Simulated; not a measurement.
**MgSiP2 (I-42d): a sound gap and some common mistakes**

Aim: a reference run on MgSiP2 (I-42d), then inputs with one mistake each.

Main program and level: unnamed code; DFT, LDA, plane waves, PAW; PAW set soft_1.

In doubt: too few empty bands were carried (step 4), so the values of those runs are not to be relied on.

**1. Starting point**

It takes space group I-42d (No. 122, tetragonal). Conventional cell: a = 5.721 Å, b = 5.721 Å, c = 10.095 Å, α = 90.00°, β = 90.00°, γ = 90.00°. Nearest to Mg lie 4 P at 2.54 Å. Nearest to Si lie 4 P at 2.25 Å. Nearest to P lie 2 Si at 2.25 Å and 2 Mg at 2.54 Å. Farther neighbours are not listed.

Geometry: measured cell, ions relaxed with LDA. The runs that relaxed it are not among those shown.

**2. The sound run: LDA bands**

The cheap functional maps the bands first; the places of the edges decide which points the dearer methods must see.

input.yaml

```yaml
crystal:
  lattice:
    - [-2.8605, 2.8605, 5.0475]
    - [2.8605, -2.8605, 5.0475]
    - [2.8605, 2.8605, -5.0475]
  atoms:
    - { symbol: Mg, position: [0.5, 0.5, 0.0] }
    - { symbol: Mg, position: [0.25, 0.75, 0.5] }
    - { symbol: Si, position: [0.0, 0.0, 0.0] }
    - { symbol: Si, position: [0.75, 0.25, 0.5] }
    - { symbol: P, position: [0.375, 0.3328759064, 0.4578759064] }
    - { symbol: P, position: [0.6671240936, 0.125, 1.0421240936] }
    - { symbol: P, position: [0.875, 0.9171240936, 0.5421240936] }
    - { symbol: P, position: [0.0828759064, 0.625, -0.0421240936] }
kpoints:
  mp_grid: { grid: [6, 6, 6] }
  band_path:
    path:
      - [[0.0, 0.0, 0.0], [0.0, 0.0, 0.5], [0.25, 0.25, 0.25], [0.0, 0.5, 0.0], [0.0, 0.0, 0.0], [0.5, 0.5, -0.5], [0.33029181, 0.66970819, -0.33029181]]
      - [[-0.33029181, 0.33029181, 0.33029181], [0.0, 0.0, 0.0]]
      - [[0.0, 0.0, 0.5], [-0.16058362, 0.16058362, 0.5]]
      - [[0.5, 0.5, -0.16058362], [0.5, 0.5, -0.5]]
    npoints: 10
hamiltonian:
  xc: lda
  pseudopotentials: { kind: paw, paw: { folder: soft_1 }, xc_functional: pbe }
scf:
  occupations: { method: fermi_dirac, width: 0.02 }
  n_extra_bands: 6
output:
  eigenvalues: true
  write_density: true
  write_potential: true
  elf: true
  volumetric_format: npy
```

On the command line:

```console
dft run input.yaml --threads 3 --pin off --max-ram 92160MiB --backend cuda --events-out ev --progress --plain --runs-dir out --devices 1 --max-vram 13GiB
```

Numbers of over 12 decimals in the logs are rounded to 6 here.

Log:

```text
scf.n_extra_bands = 6 over 24 filled bands (N_el = 48.0): the run solves 30 bands
GPUs: using 1 of 1 available (devices: 1).
Engine: dft, x86_64-unknown-linux-gnu
Pseudopotentials: kind: paw
Pseudopotential: Mg, paw, valence charge 10, recommended cutoff 420 eV (normal), soft_1/Mg.paw
Pseudopotential: Si, paw, valence charge 4, recommended cutoff 420 eV (normal), soft_1/Si.paw
Pseudopotential: P, paw, valence charge 5, recommended cutoff 420 eV (normal), soft_1/P.paw
Functional definition: SPW92
  exchange = slater_x
  correlation = pw_c
device memory: the entry about to start is reckoned to put 2.3 GiB on a device that reports 38.7 GiB free (of which the cap on the GPU budget leaves the run 13.0 GiB)
GPU FFT provider: cuFFT
GPU libraries: cuBLAS 13.8.2, cuFFT 12.4.0, cuSOLVER 12.3.4
Crystal: 8 atoms, lattice volume = 165.204 Å³
Basis set: ecut = 420 eV, 3249 PW (Γ)
Bands: 30, of which v1, the nominal top of the filled ones, is band 24 counted from 1 (23 counted from 0)
Symmetry: 8 space group operations
Space group: I-42d (ITA 122), of the structure as read, at distance tolerance 5.5e-5 Å
k-points: 30 of 216 (time reversal used)
Non-local potential: Mg, projectors of the file, l = 0: 3, l = 1: 2, l = 2: 1
Non-local potential: Si, projectors of the file, l = 0: 2, l = 1: 2, l = 2: 1
Non-local potential: P, projectors of the file, l = 0: 2, l = 1: 2, l = 2: 1
PAW form: soft (Blöchl's): semilocal exchange-correlation on the pseudo side does not see the compensation charge
PAW frozen core: Mg, regenerated for the run's functional, and the local potential with it (the file was generated under x = pbe(κ = 0.804, μ = 0.219515), c = pbe(β = 0.066725))
PAW frozen core: Si, regenerated for the run's functional, and the local potential with it (the file was generated under x = pbe(κ = 0.804, μ = 0.219515), c = pbe(β = 0.066725))
PAW frozen core: P, regenerated for the run's functional, and the local potential with it (the file was generated under x = pbe(κ = 0.804, μ = 0.219515), c = pbe(β = 0.066725))
PAW one-centre angular grid: Mg, 110 points (default); XC on 64 Gauss nodes
PAW one-centre angular grid: Si, 110 points (default); XC on 64 Gauss nodes
PAW one-centre angular grid: P, 110 points (default); XC on 64 Gauss nodes
Initial density: superposition of atomic densities (chi_scale 0.1, normalization cell, long waves kept (reshape's long-wave potential 0.02 eV rms))
Initial wavefunctions: pseudopotential atomic-orbital guess
GPU buffer pool allocated for 91125 grid points (all kernels)
GPU transforms: local potential and band sums: pruned to the plane-wave sphere, on 45×45×45
Functional: x = slater, c = lda
SCF iter   1: F=—  HF=-7928.884332 eV  |F-HF|=—  |Δ(HF+E_count)|=         —  Δρ=4.29e-2  dr2=3.59e0  ethr=3.10e-3  ⟨swp⟩=9.3  Hψ=5200  notcnv=0
preconditioner: auto → Resta (q_TF=auto, 2.220 Å⁻¹)  ε∞=4.9  [insulator: Δε(μ)=1.670 eV  Ē_g=8.289 eV  σ=0.020 eV  W_gap=1.00  n_scr=34 (ndim 8)  ℏωp=16.3 eV  f_vac=0.000  D(μ)=0.00/eV (n_scr^D=0)  ε∞_Penn≈4.9]
SCF iter   2: F=—  HF=-7928.014989 eV  |F-HF|=—  |Δ(HF+E_count)|=   8.69e-1  Δρ=2.27e-2  dr2=8.87e-1  ethr=3.10e-3  ⟨swp⟩=2.9  Hψ=1639  notcnv=0  defer=60
SCF iter   3: F=—  HF=-7927.770166 eV  |F-HF|=—  |Δ(HF+E_count)|=   2.45e-1  Δρ=3.50e-3  dr2=3.01e-2  ethr=1.85e-3  ⟨swp⟩=2.5  Hψ=1289  notcnv=0  defer=60
SCF iter   4: F=—  HF=-7927.767498 eV  |F-HF|=—  |Δ(HF+E_count)|=   2.67e-3  Δρ=1.02e-3  dr2=1.53e-3  ethr=6.26e-5  ⟨swp⟩=3.1  Hψ=1521  notcnv=0  defer=60
SCF iter   5: F=—  HF=-7927.767888 eV  |F-HF|=—  |Δ(HF+E_count)|=   3.90e-4  Δρ=2.05e-4  dr2=1.14e-4  ethr=3.18e-6  ⟨swp⟩=2.0  Hψ=1228  notcnv=0  defer=60
SCF iter   6: F=—  HF=-7927.767857 eV  |F-HF|=—  |Δ(HF+E_count)|=   3.09e-5  Δρ=3.47e-5  dr2=1.58e-6  ethr=2.38e-7  ⟨swp⟩=2.0  Hψ=1260  notcnv=0  defer=60
SCF iter   7: F=—  HF=-7927.767860 eV  |F-HF|=—  |Δ(HF+E_count)|=   2.43e-6  Δρ=1.05e-5  dr2=1.60e-7  ethr=2.08e-10  ⟨swp⟩=13.5  Hψ=4440  notcnv=0
SCF iter   8: F=-7927.767860 eV  HF=-7927.767860 eV  |F-HF|=1.31e-9  |Δ(HF+E_count)|=   1.63e-8  Δρ=1.79e-6  dr2=6.37e-9  ethr=2.08e-10  ⟨swp⟩=2.0  Hψ=1741  notcnv=0
SCF 1 converged in 8 iterations: F = -7927.767860 eV  dr2 = 6.37e-9
[...]
device memory: the entry about to start is reckoned to put 2.5 GiB on a device that reports 35.5 GiB free (of which the cap on the GPU budget leaves the run 13.0 GiB)
NSCF: frozen V_eff on 94 k-points
SCF converged after 8 iterations
Free energy (F): -7927.767860 eV
Harris-Foulkes:  -7927.767860 eV  (|F-HF|=1.31e-9)
Internal energy: -7927.767860 eV  (E = F + TS)
E sigma→0 (E₀):  -7927.767860 eV
Fermi energy:    5.802101 eV
--- Per-component energies (eV) ---
  E_band       = -698.286468
  E_kinetic    = 501.119214
  E_local      = -4096.759188  (includes V_loc(G=0)·N_el)
  E_nonlocal   = 572.644932
  E_hartree    = 1430.848895
  E_xc         = -455.063404
  E_vxc        = -411.729201  (∫ρ·V_xc dr)
  E_paw        = -3646.544043  (= ΣΔE_a)
  E_vpaw       = -125.258365  (= ΣTr[D̂ρ^β])
  E_aug_tail   = -0.000197  (compensation charges beyond the density's cutoff)
  E_ewald      = -2234.953096
  E_core_change = 0.939027  (= ΣΔE_core)
  E_smearing   = -0.000000  (= −TS)
  E_closure    = 0.000000  (closes the sum)
  Σ components = -7927.767860   (vs F -7927.767860, Δ=0.00e0)
--- Band table (eV; the first three rows and the last of 30) ---
  k-point 0: bands = [... 20 lower, 3.4560, 4.9023, 4.9023, 5.2255, 6.3787, 7.4326, 7.9917, 8.9970, ... 2 higher]
  k-point 1: bands = [... 20 lower, 3.5505, 4.1073, 4.7744, 4.8138, 6.8471, 8.3482, 8.3722, 8.9787, ... 2 higher]
  k-point 2: bands = [... 20 lower, 3.8601, 3.9809, 4.5237, 4.6822, 7.4994, 8.0402, 8.7194, 8.9735, ... 2 higher]
  k-point 29: bands = [... 20 lower, 3.3164, 3.3164, 4.6180, 4.6180, 7.0495, 7.0495, 7.0930, 7.0930, ... 2 higher]
```

Wall time 15 s (1 × NVIDIA H100 80GB HBM3 (shared by 6 runs) with 3 threads of AMD EPYC 7R13 (Zen 3), shared host); peak memory 0.9 GiB.

This step gave:

```
filled bands         : 24
gap                  : 1.153 eV
valence top at       : Γ
conduction bottom at : Γ
least direct gap     : 1.153 eV
```

The gap is direct, at Γ.

**3. Faulty input 1**

input.yaml, the sections that differ from step 2:

```yaml
kpoints:
  mp_grid: { grid: [6, 6, 6] }
  KSPACING: 0.2
scf:
  occupations: { method: fixed }
  n_extra_bands: 6
output:
  eigenvalues: true
# crystal, hamiltonian: as in step 2
```

On the command line:

```console
dft run input.yaml --threads 3 --pin off --max-ram 92160MiB --backend cpu --events-out ev --progress --plain --runs-dir out
```

Log:

```text
Error: YAML parse error: error: line 17 column 3: unknown field `KSPACING`, expected one of mp_grid, list, band_path, initial_grid, further_shifts
  --> <input>:17:3
   |
15 | kpoints:
16 |   mp_grid: { grid: [6, 6, 6] }
17 |   KSPACING: 0.2
   |   ^ unknown field `KSPACING`, expected one of mp_grid, list, band_path, initial_grid, further_shifts
18 | hamiltonian:
19 |   xc: lda
   |
```

It took 0.04 s on 3 threads; peak memory 0.026 GiB.

Question: What is wrong here?

The run ended with an error.

The program's message: “Error: YAML parse error: error: line 17 column 3: unknown field `KSPACING`, expected one of mp_grid, list, band_path, initial_grid, further_shifts”

The fault: a key or word of another program. The word belongs to another program; here the wavefunction cutoff is basis.ecutwfc, the mesh kpoints.mp_grid and the screened hybrid hse06.

**4. Faulty input 2**

Edit input.yaml of step 3 so:

```diff
@@ -16,3 +16,13 @@
   mp_grid: { grid: [6, 6, 6] }
-  KSPACING: 0.2
+  band_path:
+    path:
+      - [0.0, 0.0, 0.0]
+      - [0.0, 0.0, 0.5]
+      - [0.25, 0.25, 0.25]
+      - [0.0, 0.5, 0.0]
+      - [0.5, 0.5, -0.5]
+      - [0.33029181, 0.66970819, -0.33029181]
+      - [-0.33029181, 0.33029181, 0.33029181]
+      - [-0.16058362, 0.16058362, 0.5]
+    npoints: 1
 hamiltonian:
@@ -21,4 +31,4 @@
 scf:
-  occupations: { method: fixed }
-  n_extra_bands: 6
+  occupations: { method: fermi_dirac, width: 2.5 }
+  n_extra_bands: 24
 output:
```

On the command line:

```console
dft run input.yaml --threads 3 --pin off --max-ram 92160MiB --backend cuda --events-out ev --progress --plain --runs-dir out --devices 1 --max-vram 13GiB
```

Log:

```text
[...]
GPUs: using 1 of 1 available (devices: 1).
[...]
GPU FFT provider: cuFFT
GPU libraries: cuBLAS 13.8.2, cuFFT 12.4.0, cuSOLVER 12.3.4
Crystal: 8 atoms, lattice volume = 165.204 Å³
Basis set: ecut = 420 eV, 3249 PW (Γ)
Bands: 48, of which v1, the nominal top of the filled ones, is band 24 counted from 1 (23 counted from 0)
[... 1 set-up line left out ...]
[...]
k-points: 30 of 216 (time reversal used)
[...]
GPU buffer pool allocated for 91125 grid points (all kernels)
[...]
SCF iter   1: F=—  HF=-7958.978146 eV  |F-HF|=—  |Δ(HF+E_count)|=         —  Δρ=2.56e-2  dr2=9.72e-1  ethr=3.10e-3  ⟨swp⟩=9.2  Hψ=8661  notcnv=0
[...]
SCF iter   7: F=-7958.664422 eV  HF=-7958.664422 eV  |F-HF|=1.00e-8  |Δ(HF+E_count)|=   4.57e-6  Δρ=4.00e-6  dr2=2.67e-8  ethr=2.08e-10  ⟨swp⟩=6.9  Hψ=5042  notcnv=0
WARN: the bands leave out some 5.939e-2 electrons a cell, over the threshold 1e-3 (by scf.eigensolver.empty_state_threshold): the first level above them, at 16.2665 eV, would hold 2.727e-2 of 2 at k-index 2, k = (0.0000, 0.0000, 0.3333) — raise scf.n_extra_bands (try 120 bands in all)
SCF 1 converged in 7 iterations: F = -7958.664422 eV  dr2 = 2.67e-8
[...]
NSCF: frozen V_eff on 8 k-points
SCF converged after 7 iterations
Free energy (F): -7958.664422 eV
[...]
Internal energy: -7891.535923 eV  (E = F + TS)
E sigma→0 (E₀):  -7925.100172 eV
Entropy (-TS):   -67.128498 eV (-8391.062 meV/atom)
Fermi energy:    5.562563 eV
[...]
--- Band table (eV; the first three rows and the last of 30) ---
  k-point 0: bands = [... 20 lower, 3.0987, 4.4554, 4.4554, 4.7666, 6.3468, 7.3232, 7.7267, 8.8779, ... 20 higher]
  k-point 1: bands = [... 20 lower, 3.1932, 3.7080, 4.3605, 4.3707, 6.7928, 8.1440, 8.1782, 8.8471, ... 20 higher]
  k-point 2: bands = [... 20 lower, 3.5022, 3.6159, 4.0942, 4.2426, 7.3967, 7.8139, 8.5427, 8.8478, ... 20 higher]
  k-point 29: bands = [... 20 lower, 2.9730, 2.9730, 4.1579, 4.1579, 6.9627, 6.9627, 6.9675, 6.9675, ... 20 higher]
```

It took 12 s on 1 × NVIDIA H100 80GB HBM3 (shared by 6 runs) with 3 threads; peak memory 0.86 GiB; 5.3 s of CPU time.

It printed:

| Item | Value |
| --- | --- |
| Fermi energy | 5.563 eV |
| gap | 1.580 eV |
| least direct gap | 1.580 eV |

What is the fault?

The run ended normally, though the input holds a fault or crude settings.

The fault: smearing of electronvolts. Such a width moves electrons across the gap and changes the density. The gap by band count reads 1.58 eV against 1.15 eV.

**5. Faulty input 3**

input.yaml, the sections that differ from step 4:

```yaml
kpoints:
  mp_grid: { grid: [1, 1, 1] }
scf:
  occupations: { method: fermi_dirac, width: 0.02 }
  n_extra_bands: 6
output:
  eigenvalues: true
  write_density: true
  write_potential: true
  elf: true
  volumetric_format: npy
# crystal, hamiltonian: as in step 4
```

Log:

```text
[...]
GPUs: using 1 of 1 available (devices: 1).
[...]
GPU FFT provider: cuFFT
GPU libraries: cuBLAS 13.8.2, cuFFT 12.4.0, cuSOLVER 12.3.4
Crystal: 8 atoms, lattice volume = 165.204 Å³
Basis set: ecut = 420 eV, 3249 PW (Γ)
Bands: 30, of which v1, the nominal top of the filled ones, is band 24 counted from 1 (23 counted from 0)
[... 1 set-up line left out ...]
[...]
k-points: 1
[...]
GPU buffer pool allocated for 91125 grid points (all kernels)
[...]
SCF iter   1: F=—  HF=-7928.405006 eV  |F-HF|=—  |Δ(HF+E_count)|=         —  Δρ=4.58e-2  dr2=4.11e0  ethr=3.10e-3  ⟨swp⟩=7.0  Hψ=163  notcnv=0
[...]
SCF iter   7: F=-7927.147345 eV  HF=-7927.147345 eV  |F-HF|=9.01e-10  |Δ(HF+E_count)|=   4.76e-7  Δρ=6.38e-6  dr2=8.26e-8  ethr=2.08e-10  ⟨swp⟩=12.0  Hψ=124  notcnv=0
SCF 1 converged in 7 iterations: F = -7927.147345 eV  dr2 = 8.26e-8
[...]
SCF converged after 7 iterations
Free energy (F): -7927.147345 eV
[...]
Internal energy: -7927.147345 eV  (E = F + TS)
E sigma→0 (E₀):  -7927.147345 eV
Fermi energy:    5.817832 eV
[...]
--- Band table (eV) ---
  k-point 0: bands = [... 20 lower, 3.4818, 4.9388, 4.9388, 5.2610, 6.3746, 7.4392, 7.9904, 8.9789, ... 2 higher]
```

The job ended after 8.2 s (1 × NVIDIA H100 80GB HBM3 (shared by 6 runs) with 3 threads; peak memory 0.82 GiB).

It printed:

- Fermi energy: 5.818 eV
- gap: 1.114 eV
- least direct gap: 1.114 eV

Q: What is the fault?

The run ended normally, though the input holds a fault or crude settings.

The fault: gap read at the zone centre alone. One k point gives a poor density, and only the levels at Γ. The gap by band count reads 1.11 eV against 1.15 eV.

**6. Faulty input 4**

Edit input.yaml of step 5 so:

```diff
@@ -15,3 +15,3 @@
 kpoints:
-  mp_grid: { grid: [1, 1, 1] }
+  mp_grid: { grid: [3, 3, 3] }
 hamiltonian:
```

Log:

```text
[...]
GPUs: using 1 of 1 available (devices: 1).
[...]
GPU FFT provider: cuFFT
GPU libraries: cuBLAS 13.8.2, cuFFT 12.4.0, cuSOLVER 12.3.4
Crystal: 8 atoms, lattice volume = 165.204 Å³
Basis set: ecut = 420 eV, 3249 PW (Γ)
Bands: 30, of which v1, the nominal top of the filled ones, is band 24 counted from 1 (23 counted from 0)
[... 1 set-up line left out ...]
[...]
k-points: 6 of 27 (time reversal used)
[...]
GPU buffer pool allocated for 91125 grid points (all kernels)
[...]
SCF iter   1: F=—  HF=-7928.879887 eV  |F-HF|=—  |Δ(HF+E_count)|=         —  Δρ=4.31e-2  dr2=3.61e0  ethr=3.10e-3  ⟨swp⟩=9.3  Hψ=1053  notcnv=0
[...]
SCF iter   7: F=-7927.760496 eV  HF=-7927.760496 eV  |F-HF|=6.68e-9  |Δ(HF+E_count)|=   8.97e-8  Δρ=7.51e-6  dr2=8.71e-8  ethr=2.08e-10  ⟨swp⟩=13.0  Hψ=813  notcnv=0
SCF 1 converged in 7 iterations: F = -7927.760496 eV  dr2 = 8.71e-8
[...]
SCF converged after 7 iterations
Free energy (F): -7927.760496 eV
[...]
Internal energy: -7927.760496 eV  (E = F + TS)
E sigma→0 (E₀):  -7927.760496 eV
Fermi energy:    5.802864 eV
[...]
--- Band table (eV; the first three rows and the last of 6) ---
  k-point 0: bands = [... 20 lower, 3.4566, 4.9033, 4.9033, 5.2269, 6.3788, 7.4324, 7.9924, 8.9976, ... 2 higher]
  k-point 1: bands = [... 20 lower, 3.8609, 3.9819, 4.5246, 4.6832, 7.4995, 8.0410, 8.7199, 8.9739, ... 2 higher]
  k-point 2: bands = [... 20 lower, 3.2899, 4.1561, 4.5612, 4.8466, 7.7568, 8.0449, 8.5389, 8.6087, ... 2 higher]
  k-point 5: bands = [... 20 lower, 3.5527, 3.9474, 4.4304, 5.0116, 6.9749, 7.9912, 8.2865, 8.4114, ... 2 higher]
```

Wall time 7.2 s (1 × NVIDIA H100 80GB HBM3 (shared by 6 runs) with 3 threads); peak memory 0.9 GiB.

It printed:

```
Fermi energy     : 5.803 eV
gap              : 1.152 eV
least direct gap : 1.152 eV
```

What is wrong here?

The run ended normally, though the input holds a fault or crude settings.

The fault: gap read off a coarse mesh, no band path. The gap is then the least over a few points, which may miss the edges; the density is rough too. The gap by band count reads 1.15 eV against 1.15 eV.

**7. Outcome**

- sound run: gap 1.15 eV
- a key or word of another program: refused
- smearing of electronvolts: converged, gap 1.58 eV
- gap read at the zone centre alone: converged, gap 1.11 eV
- gap read off a coarse mesh, no band path: converged, gap 1.15 eV

What this shows: 3 of the 4 faulty inputs ran to the end and printed a gap: a normal exit is no proof of a sound input, and warnings, forces and pressure in the log are worth a look. One did no harm to the gap here: gap read off a coarse mesh, no band path.

[Paths, hosts, dates, memory and timing lines, banners, echoed tables and standing remarks are left out of the program output.]

[Logs are printed without paths, hosts, clocks, repeated set-up lines and the standing remarks that a program may print on its own settings, such as how far it seeks lower states.]

[Runs of the session that timed out or met a known fault of the program may be left out.]

[Cells called generated may have been cut or substituted from an entry of the Crystallography Open Database or the Materials Project.]

[Hosts, paths, dates, database ids (printed as entryN), source tags and the programs' standing remarks are cut or masked in the printed files.]
